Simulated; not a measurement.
**Na_Si (−1) in a 72-atom cell of SiO2 (P3_121)**

One charge state (−1) of a substitutional impurity in SiO2 (P3_121), run in a cell of 72 host atoms with 1 Si taken out and 1 Na put in.

Method: plane-wave PAW DFT, r2SCAN; relaxation and single points of a defect supercell at fixed charge in a uniform background.

## 1. The starting structure

The cell holds 72 atoms: 23 Si, 48 O and 1 Na. Its edges and angles: a = 9.842 Å, b = 9.842 Å, c = 10.833 Å, α = 90.0°, β = 90.0°, γ = 120.0°. It derives from SiO2 (space group P3_121). Nearest the centre at fractional (0.266, 0.266, 0.500): Na10 at 0.00 Å, O9 at 1.61 Å, O14 at 1.61 Å, O16 at 1.62 Å, O4 at 1.62 Å, Si30 at 3.06 Å, Si38 at 3.06 Å, Si12 at 3.06 Å. The cell carries charge −1.

Screening for the image-charge correction: ε∞ = (2.49, 2.49, 2.52), ε0 = (4.64, 4.64, 4.86), computed on the host (DFPT, PBEsol, on the r2SCAN cell), and a cell off the functional's own equilibrium shifts the ionic part.

The cell's shortest repeat is 9.8 Å.

The run is spin-polarised, with the moment locked to 2 μB.

## 2. Relaxation, r2SCAN

Each atom starts 0.05 Å or so off its site in a random direction: a symmetric start keeps its symmetry, and would miss off-centre moves and Jahn–Teller distortions. Forces are taken at one point at (¼, ¼, ¼). The cell holds 1 electron more than the neutral one, with a uniform background that keeps it neutral on the whole. The moment is locked at 2 μB to get this spin state; other moments, where tried, are runs of their own.

The input, qm1_M2.relax/input.yaml:

```yaml
crystal:
  lattice:
    - [9.84220413, 0.0, 0.0]
    - [-4.92110207, 8.52359881, 0.0]
    - [0.0, 0.0, 10.83306953]
  atoms:
    - { symbol: Si, position: [0.26551436, 0.26551436, 0.0] }
    - { symbol: Si, position: [0.0, 0.23448564, 0.33333333] }
    - { symbol: Si, position: [0.23448564, 0.0, 0.16666667] }
    - { symbol: O, position: [0.13451903, 0.2066065, 0.39229212] }
    - { symbol: O, position: [0.2933935, 0.42791253, 0.05895878] }
    - { symbol: O, position: [0.07208747, 0.36548097, 0.22562545] }
    - { symbol: O, position: [0.2066065, 0.13451903, 0.10770788] }
    - { symbol: O, position: [0.36548097, 0.07208747, 0.27437455] }
    - { symbol: O, position: [0.42791253, 0.2933935, 0.44104122] }
    - { symbol: Na, position: [0.26551436, 0.26551436, 0.5] }
    - { symbol: Si, position: [0.0, 0.23448564, 0.83333333] }
    - { symbol: Si, position: [0.23448564, 0.0, 0.66666667] }
    - { symbol: O, position: [0.13451903, 0.2066065, 0.89229212] }
    - { symbol: O, position: [0.2933935, 0.42791253, 0.55895878] }
    - { symbol: O, position: [0.07208747, 0.36548097, 0.72562545] }
    - { symbol: O, position: [0.2066065, 0.13451903, 0.60770788] }
    - { symbol: O, position: [0.36548097, 0.07208747, 0.77437455] }
    - { symbol: O, position: [0.42791253, 0.2933935, 0.94104122] }
    - { symbol: Si, position: [0.26551436, 0.76551436, 0.0] }
    - { symbol: Si, position: [0.0, 0.73448564, 0.33333333] }
    - { symbol: Si, position: [0.23448564, 0.5, 0.16666667] }
    - { symbol: O, position: [0.13451903, 0.7066065, 0.39229212] }
    - { symbol: O, position: [0.2933935, 0.92791253, 0.05895878] }
    - { symbol: O, position: [0.07208747, 0.86548097, 0.22562545] }
    - { symbol: O, position: [0.2066065, 0.63451903, 0.10770788] }
    - { symbol: O, position: [0.36548097, 0.57208747, 0.27437455] }
    - { symbol: O, position: [0.42791253, 0.7933935, 0.44104122] }
    - { symbol: Si, position: [0.26551436, 0.76551436, 0.5] }
    - { symbol: Si, position: [0.0, 0.73448564, 0.83333333] }
    - { symbol: Si, position: [0.23448564, 0.5, 0.66666667] }
    - { symbol: O, position: [0.13451903, 0.7066065, 0.89229212] }
    - { symbol: O, position: [0.2933935, 0.92791253, 0.55895878] }
    - { symbol: O, position: [0.07208747, 0.86548097, 0.72562545] }
    - { symbol: O, position: [0.2066065, 0.63451903, 0.60770788] }
    - { symbol: O, position: [0.36548097, 0.57208747, 0.77437455] }
    - { symbol: O, position: [0.42791253, 0.7933935, 0.94104122] }
    - { symbol: Si, position: [0.76551436, 0.26551436, 0.0] }
    - { symbol: Si, position: [0.5, 0.23448564, 0.33333333] }
    - { symbol: Si, position: [0.73448564, 0.0, 0.16666667] }
    - { symbol: O, position: [0.63451903, 0.2066065, 0.39229212] }
    - { symbol: O, position: [0.7933935, 0.42791253, 0.05895878] }
    - { symbol: O, position: [0.57208747, 0.36548097, 0.22562545] }
    - { symbol: O, position: [0.7066065, 0.13451903, 0.10770788] }
    - { symbol: O, position: [0.86548097, 0.07208747, 0.27437455] }
    - { symbol: O, position: [0.92791253, 0.2933935, 0.44104122] }
    - { symbol: Si, position: [0.76551436, 0.26551436, 0.5] }
    - { symbol: Si, position: [0.5, 0.23448564, 0.83333333] }
    - { symbol: Si, position: [0.73448564, 0.0, 0.66666667] }
    - { symbol: O, position: [0.63451903, 0.2066065, 0.89229212] }
    - { symbol: O, position: [0.7933935, 0.42791253, 0.55895878] }
    - { symbol: O, position: [0.57208747, 0.36548097, 0.72562545] }
    - { symbol: O, position: [0.7066065, 0.13451903, 0.60770788] }
    - { symbol: O, position: [0.86548097, 0.07208747, 0.77437455] }
    - { symbol: O, position: [0.92791253, 0.2933935, 0.94104122] }
    - { symbol: Si, position: [0.76551436, 0.76551436, 0.0] }
    - { symbol: Si, position: [0.5, 0.73448564, 0.33333333] }
    - { symbol: Si, position: [0.73448564, 0.5, 0.16666667] }
    - { symbol: O, position: [0.63451903, 0.7066065, 0.39229212] }
    - { symbol: O, position: [0.7933935, 0.92791253, 0.05895878] }
    - { symbol: O, position: [0.57208747, 0.86548097, 0.22562545] }
    - { symbol: O, position: [0.7066065, 0.63451903, 0.10770788] }
    - { symbol: O, position: [0.86548097, 0.57208747, 0.27437455] }
    - { symbol: O, position: [0.92791253, 0.7933935, 0.44104122] }
    - { symbol: Si, position: [0.76551436, 0.76551436, 0.5] }
    - { symbol: Si, position: [0.5, 0.73448564, 0.83333333] }
    - { symbol: Si, position: [0.73448564, 0.5, 0.66666667] }
    - { symbol: O, position: [0.63451903, 0.7066065, 0.89229212] }
    - { symbol: O, position: [0.7933935, 0.92791253, 0.55895878] }
    - { symbol: O, position: [0.57208747, 0.86548097, 0.72562545] }
    - { symbol: O, position: [0.7066065, 0.63451903, 0.60770788] }
    - { symbol: O, position: [0.86548097, 0.57208747, 0.77437455] }
    - { symbol: O, position: [0.92791253, 0.7933935, 0.94104122] }
  host:
    repeats: [2, 2, 2]
    atoms:
      - { symbol: Si, position: [0.53102872, 0.53102872, 0.0] }
      - { symbol: Si, position: [0.0, 0.46897128, 0.66666667] }
      # ... 7 more atoms of the perfect host
total_charge: -1
basis:
  ecutwfc: 500
  xc_grid: 2
hamiltonian:
  xc: r2scan
  pseudopotentials: { kind: paw, paw: { folder: soft_1 } }
kpoints:
  mp_grid: { grid: [1, 1, 1], shift: [0.25, 0.25, 0.25] }
magnetization:
  spin_polarized: true
  initial_magnetization: 2
  spin_locking: { lock_magnetization: hard }
scf:
  occupations: { method: fixed }
  max_iter: 100
output:
  forces: true
  charged_corrections:
    epsilon: [2.49, 2.49, 2.52]
    static_epsilon: [4.64, 4.64, 4.86]
    defect_position: [0.265514, 0.265514, 0.5]
relax:
  f_tol: 0.02
  max_steps: 80
  random_displacement: { amplitude: 0.05, seed: 4235 }
checkpoint:
  write: "../qm1_M2.relax.run"
  compress: false
  write_wavefunctions: true
  write_every: 100000
```

Command:

```
$ dft run input.yaml --threads 4 --pin off --max-ram 15073MiB --backend cpu --events-out ev --progress --plain --runs-dir out
```

Numbers of over 12 decimals in the logs are rounded to 6 here.

Log:

```text
[... repeated set-up lines and file paths are left out, and long positions are rounded to six places ...]
Warning: This run holds its total moment fixed (magnetization.spin_locking.lock_magnetization: hard) and mixes its density by anderson or broyden (scf.mixing.algorithm, typed or taken by auto). [...]
Engine: dft, aarch64-unknown-linux-gnu
Pseudopotentials: kind: paw
Pseudopotential: Si, paw, valence charge 4, recommended cutoff 500 eV (meta_gga), soft_1/Si.paw
Pseudopotential: O, paw, valence charge 6, recommended cutoff 500 eV (meta_gga), soft_1/O.paw
Pseudopotential: Na, paw, valence charge 9, recommended cutoff 500 eV (meta_gga), soft_1/Na.paw
Functional definition: r2SCAN
  parameter k0 = 0.174
  parameter k1 = 0.065
  parameter a1 = 4.9479
  exchange = r2scan_x(k0 = k0, k1 = k1, a1 = a1)
  correlation = r2scan_c
Crystal: 72 atoms, lattice volume = 908.797 Å³
Basis set: ecut = 500 eV, 23025 PW (Γ), exchange–correlation on 144×144×160 points (8 copies of the dense FFT grid, shifted against one another)
Bands: 268, of which v1, the nominal top of the filled ones, is band 195 counted from 1 (194 counted from 0)
Symmetry: 1 space group operations
k-points: 1
Non-local potential: Si, projectors of the file, l = 0: 2, l = 1: 2, l = 2: 1
Non-local potential: O, projectors of the file, l = 0: 2, l = 1: 2, l = 2: 1
Non-local potential: Na, projectors of the file, l = 0: 3, l = 1: 2, l = 2: 1
PAW form: soft (Blöchl's): semilocal exchange-correlation on the pseudo side does not see the compensation charge
PAW frozen core: Si, regenerated for the run's functional (the file was generated under x = pbe(κ = 0.804, μ = 0.219515), c = pbe(β = 0.066725))
PAW frozen core: O, regenerated for the run's functional (the file was generated under x = pbe(κ = 0.804, μ = 0.219515), c = pbe(β = 0.066725))
PAW frozen core: Na, regenerated for the run's functional (the file was generated under x = pbe(κ = 0.804, μ = 0.219515), c = pbe(β = 0.066725))
PAW one-centre angular grid: Si, 302 points (default); XC on 160 Gauss nodes
PAW one-centre angular grid: O, 302 points (default); XC on 160 Gauss nodes
PAW one-centre angular grid: Na, 302 points (default); XC on 317 of its mesh's 2451 points in the sphere
Initial density: superposition of atomic densities (chi_scale 0.1, normalization cell, long waves kept (reshape's long-wave potential 0.24 eV rms))
Starting moments: Σ|m| = 2 μB on 72 of 72 sites
Initial wavefunctions: pseudopotential atomic-orbital guess
Functional: x = r2scan, c = r2scan; τ floored in thin density (d = 2e-4 eV/Å³)
SCF iter   1: F=—  HF=-43577.573393 eV  |F-HF|=—  |Δ(HF+E_count)|=         —  Δρ=6.48e-2 (↑6.48e-2 ↓6.42e-2)  dr2=1.68e2  dr2_τ=3.94e0  dr2_m=3.06e-1  M=2.000 μB ∫|m|=2.038 μB  β_m=1.20  ethr=3.10e-3  ⟨swp⟩=5.0  Hψ=1736  notcnv=0  defer=138
preconditioner: auto → Resta (q_TF=auto, 2.370 Å⁻¹)  ε∞=2.6  [insulator: Δε(μ)=0.043 eV  Ē_g=18.876 eV  n_scr=212 (ndim 8)  ℏωp=24.1 eV  f_vac=0.004  ε∞_Penn≈2.6]
spin=Collinear: Resta preconditioning applied to the charge; magnetization (m = ρ↑ − ρ↓) channel mixes plain (no charge-response kernel on spin).
SCF iter   2: F=—  HF=-43547.067034 eV  |F-HF|=—  |Δ(HF+E_count)|=    3.05e1  Δρ=3.89e-2 (↑3.22e-2 ↓3.89e-2)  dr2=3.94e1  dr2_τ=6.23e-1  dr2_m=1.39e0  M=2.000 μB ∫|m|=2.394 μB  β_m=1.20  ethr=3.10e-3  ⟨swp⟩=3.5  Hψ=955  notcnv=0  defer=140  κ⁻¹=1.0e0(r=1)
SCF iter   3: F=—  HF=-43543.906883 eV  |F-HF|=—  |Δ(HF+E_count)|=    3.16e0  Δρ=2.72e-2 (↑1.96e-2 ↓2.72e-2)  dr2=1.22e1  dr2_τ=2.84e-1  dr2_m=1.26e0  M=2.000 μB ∫|m|=2.299 μB  β_m=1.20  ethr=3.10e-3  ⟨swp⟩=3.0  Hψ=953  notcnv=0  defer=140  κ⁻¹=3.1e-1(r=2)
SCF iter   4: F=—  HF=-43544.491862 eV  |F-HF|=—  |Δ(HF+E_count)|=   5.85e-1  Δρ=1.56e-2 (↑1.42e-2 ↓1.56e-2)  dr2=5.41e0  dr2_τ=7.97e-2  dr2_m=7.71e-2  M=2.000 μB ∫|m|=2.252 μB  β_m=1.20  ethr=3.10e-3  ⟨swp⟩=2.0  Hψ=776  notcnv=0  defer=141  κ⁻¹=3.2e-2(r=3)
SCF iter   5: F=—  HF=-43545.264536 eV  |F-HF|=—  |Δ(HF+E_count)|=   7.73e-1  Δρ=2.86e-2 (↑8.88e-3 ↓2.86e-2)  dr2=1.16e1  dr2_τ=2.60e-1  dr2_m=1.58e0  M=2.000 μB ∫|m|=2.356 μB  β_m=1.20  ethr=1.39e-3  ⟨swp⟩=2.5  Hψ=777  notcnv=0  defer=141  κ⁻¹=1.8e-2(r=4)
SCF iter   6: F=—  HF=-43545.079413 eV  |F-HF|=—  |Δ(HF+E_count)|=   1.85e-1  Δρ=1.29e-2 (↑7.59e-3 ↓1.29e-2)  dr2=2.46e0  dr2_τ=5.27e-2  dr2_m=2.39e-1  M=2.000 μB ∫|m|=2.204 μB  β_m=1.20  ethr=1.39e-3  ⟨swp⟩=2.0  Hψ=847  notcnv=0  defer=141  κ⁻¹=1.7e-2(r=5)
SCF iter   7: F=—  HF=-43545.108361 eV  |F-HF|=—  |Δ(HF+E_count)|=   2.89e-2  Δρ=1.20e-2 (↑6.44e-3 ↓1.20e-2)  dr2=2.22e0  dr2_τ=3.98e-2  dr2_m=1.91e-1  M=2.000 μB ∫|m|=2.206 μB  β_m=1.20  ethr=6.31e-4  ⟨swp⟩=2.0  Hψ=550  notcnv=0  defer=140  κ⁻¹=2.3e-3(r=6)
SCF iter   8: F=—  HF=-43545.217845 eV  |F-HF|=—  |Δ(HF+E_count)|=   1.09e-1  Δρ=1.41e-2 (↑4.02e-3 ↓1.41e-2)  dr2=2.60e0  dr2_τ=5.78e-2  dr2_m=4.09e-1  M=2.000 μB ∫|m|=2.233 μB  β_m=1.20  ethr=5.69e-4  ⟨swp⟩=2.5  Hψ=775  notcnv=0  defer=142  κ⁻¹=2.0e-3(r=7)
SCF iter   9: F=—  HF=-43545.210987 eV  |F-HF|=—  |Δ(HF+E_count)|=   6.86e-3  Δρ=6.81e-3 (↑2.22e-3 ↓6.81e-3)  dr2=6.28e-1  dr2_τ=1.16e-2  dr2_m=8.60e-2  M=2.000 μB ∫|m|=2.191 μB  β_m=1.20  ethr=5.69e-4  ⟨swp⟩=2.0  Hψ=626  notcnv=0  defer=142  κ⁻¹=7.9e-4(r=8)
[...]
relax step  12: F+E_penalty+E_count = -43556.08249242 eV  Δ(F+E_penalty+E_count) = -5.397e-4 eV  max|allowed force component| = 2.659e-2 eV/Å  Δτ_max = 0.0173 Å  (20 SCF iters, accepted)
[...]
relax step  13: F+E_penalty+E_count = -43556.08283140 eV  Δ(F+E_penalty+E_count) = -3.390e-4 eV  max|allowed force component| = 1.543e-2 eV/Å  Δτ_max = 0.0127 Å  (21 SCF iters, accepted)
NSCF: frozen V_eff on 1 k-points
the band table was solved once a step of the walk had ended and its energy, with any forces and stress, was formed, with the checks that follow a solve (2903 applications of the Hamiltonian). They found nothing against the state; [...]
iter 1 solved again at ethr=1.00e-12 eV; its pass at ethr=3.10e-3 eV (dr2=3.55e-9 eV) is discarded
SCF iter   1: F=—  HF=-43556.082831 eV  |F-HF|=—  |Δ(HF+E_count)|=         —  Δρ=5.01e-7 (↑9.38e-8 ↓5.01e-7)  dr2=3.76e-9  dr2_τ=5.45e-11  dr2_m=4.94e-10  M=2.000 μB ∫|m|=2.232 μB  β_m=1.20  ethr=1.00e-12  ⟨swp⟩=2.0  Hψ=1879  notcnv=0
SCF iter   2: F=-43556.082831 eV  HF=-43556.082831 eV  |F-HF|=6.26e-10  |Δ(HF+E_count)|=  3.06e-10  Δρ=1.69e-7 (↑1.69e-7 ↓1.64e-7)  dr2=1.29e-9  dr2_τ=1.05e-11  dr2_m=3.13e-11  M=2.000 μB ∫|m|=2.232 μB  ethr=1.00e-12  ⟨swp⟩=2.5  Hψ=899  notcnv=0
SCF 14 converged in 2 iterations: F = -43556.082831 eV  dr2 = 1.29e-9
NSCF: frozen V_eff on 1 k-points
the band table was solved once a step of the walk had ended and its energy, with any forces and stress, was formed, with the checks that follow a solve (1844 applications of the Hamiltonian). They found nothing against the state; [...]
SCF converged after 2 iterations
Stability not checked: this state was not tested for a lower state beside it, because the mixer in use, unlike msr1, does not test its closes by its own steps (another_mixer; see scf.mixing.algorithm and scf.lower_state_search)
Magnetization: 2.0000 μB (196.0000 up, 194.0000 down)
Absolute magnetization: 2.2331 μB (∫|ρ↑−ρ↓|, with the PAW one-centre terms)
Spin contamination: 0.0132 ħ² per cell (⟨S²⟩ above its minimum at these occupations)
Per-site moments (μB) at R_I (Å): [(-1.2745824162445864e-5, 0.665373), (-0.00152908, 0.654600), (-7.87753935740141e-5, 0.664273), [... 69 left out ...]
Free energy (F): -43556.082831 eV
Harris-Foulkes:  -43556.082831 eV  (|F-HF|=6.26e-10)
Internal energy: -43556.082831 eV  (E = F + TS)
E sigma→0 (E₀):  -43556.082831 eV
Fermi energy:    3.333109 (↑ 2.442138, ↓ 3.333109) eV
--- Per-component energies (eV) ---
  E_band       = -2118.503096
  E_kinetic    = 9471.226673
  E_local      = -24646.033286  (includes V_loc(G=0)·N_el)
  E_nonlocal   = 3255.582785
  E_hartree    = 9008.130808
  E_xc         = -4709.777134
  E_vxc        = -6232.564342  (∫ρ·V_xc dr)
  E_paw        = -20180.238924  (= ΣΔE_a)
  E_vpaw       = -2374.929396  (= ΣTr[D̂ρ^β])
  E_aug_tail   = 0.013381  (compensation charges beyond the density's cutoff)
  E_vtau       = 391.939506  (kinetic-family band-sum trace: ∫τ·v_τ [+ j·A + Jᵃ·Aᵃ] dr)
  E_ewald      = -15751.669732
  E_core_change = -3.317403  (= ΣΔE_core)
  E_smearing   = -0.000000  (= −TS)
  E_closure    = 0.000000  (closes the sum)
  E_deformation_potential = -11.825852  (in the stress; not in F)
  Σ components = -43556.082831   (vs F -43556.082831, Δ=0.00e0)
--- Forces (eV/Å), atoms counted from 1 ---
  atom   1  Si    -0.00101614     0.00143182     0.00215773
  atom   2  Si     0.00165993     0.00153372     0.00335519
  [... 1 atom left out ...]
  atom   4  O     -0.00153235    -0.00026248     0.00359574
  [... 4 atoms left out ...]
  atom   9  O      0.00345094    -0.00667157    -0.00461509
  atom  10  Na    -0.00627533     0.00694611     0.00304479
  [... 1 atom left out ...]
  atom  12  Si    -0.00069237    -0.00399288     0.00585753
  [... 1 atom left out ...]
  atom  14  O     -0.01135873     0.00117938     0.00720363
  [... 1 atom left out ...]
  atom  16  O     -0.00434570    -0.00434664     0.00017659
  [... 13 atoms left out ...]
  atom  30  Si     0.00771190    -0.00670128    -0.00125388
  [... 1 atom left out ...]
  atom  32  O      0.00296303     0.00596062     0.00533549
  [... 5 atoms left out ...]
  atom  38  Si    -0.01042548     0.01543706     0.00282227
  [... 34 atoms left out ...]
  max |Σ_I F_I| component: 9.78e-4 eV/Å
--- Charged-cell corrections in eV (Makov–Payne, q = -1.000 e, ε = [4.640, 4.640, 4.860]) ---
  F (periodic)     = -43556.082831  (uncorrected; the corrections below are reported, never added to it)
  E_corr1          = +0.447975  (monopole, q²α_M/2ε̄L, of the cell on which ε is isotropic)
  F Makov-Payne    = -43555.634857  (F + E_corr1; no measured alignment; for a localised charge, not one spread in a band: unchecked)
  no potential alignment in this run, which stands beside a crystal: run the host's input off dft write-host-input, and read the two finished runs by dft place-levels (neither reads a slab, a wire or a sheet, whose cell leaves a vacuum)
--- Band table (eV) ---
  k-point 0 ↑: bands = ["-46.2995", "-18.3768", "-18.2156", "-18.1713", [... 260 left out ...] "14.8524", "14.8872", "14.9601", "15.0048"]
  k-point 0 ↓: bands = ["-46.3026", "-18.3702", "-18.2058", "-18.1637", [... 260 left out ...] "14.8711", "14.9118", "14.9708", "15.0197"]
--- Relaxed structure (13 steps of the walk, 13 accepted, 0 SCFs on fresh bases) ---
  F+E_penalty+E_count = -43556.08283140 eV   max|allowed force component| = 1.543e-2 eV/Å
  atoms:
    - { symbol: Si, position: [0.274728, 0.275643, 0.000557] }
    - { symbol: Si, position: [-0.000104, 0.219043, 0.325410] }
    [... 1 atom left out ...]
    - { symbol: O, position: [0.133325, 0.179175, 0.357969] }
    [... 4 atoms left out ...]
    - { symbol: O, position: [0.513761, 0.343782, 0.430297] }
    - { symbol: Na, position: [0.296828, 0.297393, 0.500431] }
    [... 1 atom left out ...]
    - { symbol: Si, position: [0.218169, 0.000662, 0.675600] }
    [... 1 atom left out ...]
    - { symbol: O, position: [0.343256, 0.514333, 0.570914] }
    [... 1 atom left out ...]
    - { symbol: O, position: [0.178594, 0.134283, 0.643076] }
    [... 13 atoms left out ...]
    - { symbol: Si, position: [0.235395, 0.527352, 0.674236] }
    [... 1 atom left out ...]
    - { symbol: O, position: [0.282899, 0.944515, 0.558121] }
    [... 5 atoms left out ...]
    - { symbol: Si, position: [0.526606, 0.236080, 0.326724] }
    [... 34 atoms left out ...]
```

The job ended after 18 min (4 threads of Arm Neoverse V2, shared host; peak memory 3.6 GiB; 70 min of CPU time).

The steps of the relaxation:

| step | energy less that of the first step (eV) | largest force component (eV/Å) |
| --- | --- | --- |
| 1 | 0.0000 | 10.6968 |
| 2 | -5.6600 | 6.2482 |
| 3 | -9.2008 | 1.7607 |
| 4 | -10.0604 | 1.8502 |
| 5 | -10.6512 | 0.4012 |
| 6 | -10.7757 | 0.1715 |
| 7 | -10.7919 | 0.0957 |
| 8 | -10.7974 | 0.0465 |
| 9 | -10.7999 | 0.0529 |
| 10 | -10.8000 | 0.0521 |
| 11 | -10.8011 | 0.0318 |
| 12 | -10.8017 | 0.0266 |
| 13 | -10.8020 | 0.0154 |

The atoms that moved most (Å, from the sites as typed, ahead of the random displacement, the mean shift of all atoms taken out):

| atom | dx | dy | dz | length |
| --- | --- | --- | --- | --- |
| O9 | 0.601 | 0.423 | -0.122 | 0.745 |
| O14 | 0.070 | 0.730 | 0.124 | 0.744 |
| O4 | 0.128 | -0.240 | -0.378 | 0.465 |
| O16 | -0.270 | -0.009 | 0.377 | 0.464 |
| O35 | -0.305 | 0.122 | 0.256 | 0.417 |
| O42 | 0.256 | -0.201 | -0.255 | 0.413 |
| O40 | 0.270 | -0.120 | -0.123 | 0.320 |
| O34 | -0.237 | 0.173 | 0.121 | 0.318 |

The largest force component ends at 0.0154 eV/Å, within the tolerance of 0.02 eV/Å. The energy fell by 10.80 eV, counted from the randomly displaced start.

Neighbours of Na10 at the end:

| atom | distance (Å) |
| --- | --- |
| O9 | 2.090 |
| O14 | 2.092 |
| O16 | 2.110 |
| O4 | 2.110 |
| Si38 | 3.222 |
| Si30 | 3.225 |
| Si12 | 3.236 |
| Si2 | 3.237 |

[end of part 1 of 2]

[Logs are printed without paths, hosts, clocks, repeated set-up lines and the standing remarks that a program may print on its own settings, such as how far it seeks lower states.]

[Hosts, paths, dates, database ids (printed as entryN), source tags and the programs' standing remarks are cut or masked in the printed files.]

[A defect's name tells the site on which it was built; relaxed atoms can leave that site.]

[For some hosts the program warned that the k-mesh of the response run may be too coarse for force constants and the static dielectric constant; such warnings are not shown here.]
